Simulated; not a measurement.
# AgI: hot electrons and the phonons, part 5 of 5

Aim: follow the phonons of AgI as the electron temperature rises. The cell was relaxed beforehand at this level; its volume lies 12.7 % under that of the starting entry.

DFT LDA, scalar-relativistic, plane waves, PAW.

So far, highest frequency (cm⁻¹): step 4 (phonons, smearing width 0.05 eV, width 0.05 eV) 139; step 8 (smearing width 0.5 eV, width 0.5 eV) 138; step 11 (smearing width 0.45 eV, without carrier screening, width 0.45 eV) 138; step 12 (smearing width 0.45 eV, with carrier screening, width 0.45 eV) 139. The relaxed cell has a = 4.491, c = 6.343 Å (conventional setting).

### Step 13. Phonons, smearing width 0.9 eV, width 0.9 eV

A run of this session that gave no result, listed at the end.

Contents of input.yaml:

```yaml
crystal:
  lattice:
    - [-2.245302586, 2.245302586, 3.1716346927]
    - [2.245302586, -2.245302586, 3.1716346927]
    - [2.245302586, 2.245302586, -3.1716346927]
  atoms:
    - { symbol: Ag, position: [0.25, 0.75, 0.5] }
    - { symbol: I, position: [0.0, 0.0, 0.0] }
kpoints:
  mp_grid: { grid: [10, 10, 10] }
hamiltonian:
  xc: lda
scf:
  occupations: { method: fermi_dirac, width: 0.9 }
  n_extra_bands: 8
output:
  eigenvalues: true
phonons:
  method: dfpt
  qmesh: [2, 2, 2]
  temperatures: { t_max: 1000, t_step: 50 }
  qpath:
    path:
      - [[0.0, 0.0, 0.0], [0.0, 0.0, 0.5], [0.25, 0.25, 0.25], [0.0, 0.5, 0.0], [0.0, 0.0, 0.0], [0.5, 0.5, -0.5], [0.37529203, 0.62470797, -0.37529203]]
      - [[-0.37529203, 0.37529203, 0.37529203], [0.0, 0.0, 0.0]]
      - [[0.0, 0.0, 0.5], [-0.25058406, 0.25058406, 0.5]]
      - [[0.5, 0.5, -0.25058406], [0.5, 0.5, -0.5]]
    npoints: 10
```

The run is started by

```console
$ dft run input.yaml --threads 4 --pin off --max-ram 8192MiB --backend cpu --events-out ev --progress --plain --runs-dir out
```

Numbers of over 12 decimals in the logs are rounded to 6 here.

Log:

```text
Warning: phonons: the dynamical matrix that this run interpolates holds no multipole term above the dipole-dipole one, and a site of this crystal is no centre of inversion, so its interpolated transverse optical and acoustic branches and sound speeds can stay off near Gamma, and the density of states and the thermodynamics with them. What a run solves at a wave vector of phonons.qpoints, Gamma apart, where the deck admits one, is free of this, and under fd what a larger phonons.supercell samples
scf.n_extra_bands = 8 over 18 filled bands (N_el = 36.0): the run solves 26 bands
Engine: dft, aarch64-unknown-linux-gnu
Pseudopotentials: kind: paw
Pseudopotential: Ag, paw, valence charge 19, recommended cutoff 420 eV (normal), Ag.paw
Pseudopotential: I, paw, valence charge 17, recommended cutoff 420 eV (normal), I.paw
Functional definition: SPW92
  exchange = slater_x
  correlation = pw_c
Crystal: 2 atoms, lattice volume = 63.958 Å³
Basis set: ecut = 420 eV, 1243 PW (Γ), exchange–correlation on 60×60×60 points (8 copies of the dense FFT grid, shifted against one another)
Bands: 26, of which v1, the nominal top of the filled ones, is band 18 counted from 1 (17 counted from 0)
Symmetry: 8 space group operations
k-points: 102 of 1000 (time reversal used)
Non-local potential: Ag, projectors of the file, l = 0: 3, l = 1: 2, l = 2: 2, l = 3: 1
Non-local potential: I, projectors of the file, l = 0: 2, l = 1: 2, l = 2: 2, l = 3: 2
PAW form: soft (Blöchl's): semilocal exchange-correlation on the pseudo side does not see the compensation charge
PAW frozen core: Ag, regenerated for the run's functional, and the local potential with it (the file was generated under x = pbe(κ = 0.804, μ = 0.219515), c = pbe(β = 0.066725))
PAW frozen core: I, regenerated for the run's functional, and the local potential with it (the file was generated under x = pbe(κ = 0.804, μ = 0.219515), c = pbe(β = 0.066725))
PAW one-centre angular grid: Ag, 590 points (default); XC on 64 Gauss nodes
PAW one-centre angular grid: I, 590 points (default); XC on 64 Gauss nodes
Initial density: superposition of atomic densities (neutral atoms: chi_scale 0, normalization atom), corrected by the library's trained network
Initial wavefunctions: pseudopotential atomic-orbital guess
Functional: x = slater, c = lda
SCF iter   1: F=—  HF=-14814.842454 eV  |F-HF|=—  |Δ(HF+E_count)|=         —  Δρ=1.46e-2  dr2=1.45e-1  ethr=1.77e-3  ⟨swp⟩=6.0  Hψ=12173  notcnv=0
preconditioner: auto → none  [metal: Δε(μ)=0.530 eV  Ē_g=12.415 eV  σ=0.900 eV  W_gap=0.15  n_scr=14 (ndim 8)  ℏωp=19.7 eV  f_vac=0.197  D(μ)=0.56/eV (n_scr^D=0)  sad-step TF]
SCF iter   2: F=—  HF=-14814.809684 eV  |F-HF|=—  |Δ(HF+E_count)|=   3.28e-2  Δρ=5.13e-3  dr2=2.04e-2  ethr=4.04e-4  ⟨swp⟩=2.3  Hψ=4356  notcnv=0
[...]
NSCF: frozen V_eff on 3 k-points
DFPT response loops at Γ: preconditioner auto → none (the input reference at scf.mixing.eps_inf says where Resta's filter doesn't serve); β = 0.50; Broyden in place of MSR1
── the response to a field inside a basis, on 14×14×16 k-points: an SCF that follows is theirs, and a resumed run solves both again ──
Bands: 19, of which v1, the nominal top of the filled ones, is band 18 counted from 1 (17 counted from 0)
k-points: 840 of 3136 (irreducible under 2 space group operations, time reversal used)
[...]
Eigensolver: Dense (840 Hₖ)
[...]
SCF 1 converged in 4 iterations: F = -14814.306228 eV  dr2 = 7.68e-9
DFPT response loops at Γ: mixed as the last ones told, above
NSCF: frozen V_eff on 102 k-points
NSCF: frozen V_eff on 171 k-points
Formed ahead of the stop:
  ε∞ (high-frequency dielectric tensor):
        5.931474     0.000000     0.000000
        0.000000     5.931474     0.000000
        0.000000     0.000000     5.921877
  Born effective charges Z* (e; rows j = field, columns β = displacement):
    site 0:
         1.18120    0.00000    0.00000
         0.00000    1.18120    0.00000
         0.00000    0.00000    1.17955
    site 1:
        -1.18120    0.00000   -0.00000
        -0.00000   -1.18120    0.00000
        -0.00000    0.00000   -1.17955
Step failed. What follows is not a result of the run: it is the report of the last solve that finished, which converged after 9 SCF iterations.
Free energy (F): -14814.805115 eV
Harris-Foulkes:  -14814.805115 eV  (|F-HF|=0.00e0)
Internal energy: -14813.037820 eV  (E = F + TS)
E sigma→0 (E₀):  -14813.921468 eV
Entropy (-TS):   -1.767296 eV (-883.648 meV/atom)
Fermi energy:    8.818721 eV
--- Per-component energies (eV) ---
  E_band       = -768.707999
  E_kinetic    = 718.697278
  E_local      = -5359.821768  (includes V_loc(G=0)·N_el)
  E_nonlocal   = 2.131502
  E_hartree    = 2533.418087
  E_xc         = -310.201375
  E_vxc        = -362.250294  (∫ρ·V_xc dr)
  E_paw        = -8431.267972  (= ΣΔE_a)
  E_vpaw       = -834.301296  (= ΣTr[D̂ρ^β])
  E_aug_tail   = 0.000338  (compensation charges beyond the density's cutoff)
  E_ewald      = -3967.499933
  E_core_change = 1.506023  (= ΣΔE_core)
  E_smearing   = -1.767296  (= −TS)
  E_closure    = -0.000000  (closes the sum)
  Σ components = -14814.805115   (vs F -14814.805115, Δ=0.00e0)
--- Band table (eV; the first three rows and the last of 102) ---
  k-point 0: bands = [... 14 lower, 3.8823, 7.3916, 7.3916, 7.3939, 8.5363, 13.0243, 13.0243, 13.0262, ... 4 higher]
  k-point 1: bands = [... 14 lower, 3.8912, 6.8333, 7.1708, 7.1737, 9.2421, 12.5574, 13.3215, 13.3246, ... 4 higher]
  k-point 2: bands = [... 14 lower, 3.9153, 6.0643, 6.6429, 6.6468, 10.3098, 11.7951, 14.0993, 14.1066, ... 4 higher]
  k-point 101: bands = [... 14 lower, 4.0165, 4.4233, 5.3635, 5.3635, 10.7150, 11.1223, 15.9819, 17.2055, ... 4 higher]
End of that report.
Error: the smearing window of the DFPT response is not contained in the computed bands: every one of the 26 bands at (channel 0, k = (0, 0, 0); k in fractional coordinates), the highest at 18.2978 eV, sits below the window's edge ε_F + 11σ = 18.7187 eV — raise `scf.n_extra_bands` so the smearing tail is resolved (the edge, from the smearing's own ε_F + 10σ on, is sized on the computed levels, and can lie further out once there are more). An automatic count can also stay short for want of memory
```

Run time: 2.7 min. Hardware: 4 threads of Arm Neoverse V1, shared host; peak memory 3.2 GiB.

The run ended with an error after its SCF cycle had converged; no result of it is taken.

### Step 14. What came out

```yaml
fermi_dirac_width_x_as_an_electron_temperature_ev_first_and_last: 0.05 and 0.9
electron_temperature_k_first_and_last: 580 and 10444
pressure_change_gpa_first_and_last: -0.003 and 1.597
gap_between_the_band_sets_ev_first_and_last: 1.056 and 1.143
fermi_level_valence_top_ev_first_and_last: 0.5767 and 1.425
```

In words: At the last point the carriers raise the mean pressure on the clamped cell by 1.6 GPa. Frequencies are ranked by size, not followed by pattern, so where modes cross a single mode can soften far more than these figures show. Members whose phonon run failed have blanks; those runs are listed at the end. The ions stay cold while the electrons are hot. Spin–orbit coupling is left out, which can shift and split bands of the heavier elements.

[Launcher and loader lines and one remark on files are left out of these logs.]

[Logs are printed without paths, hosts, clocks, repeated set-up lines and the standing remarks that a program may print on its own settings, such as how far it seeks lower states.]

[Hosts, paths, dates, database ids (printed as entryN), source tags and the programs' standing remarks are cut or masked in the printed files.]
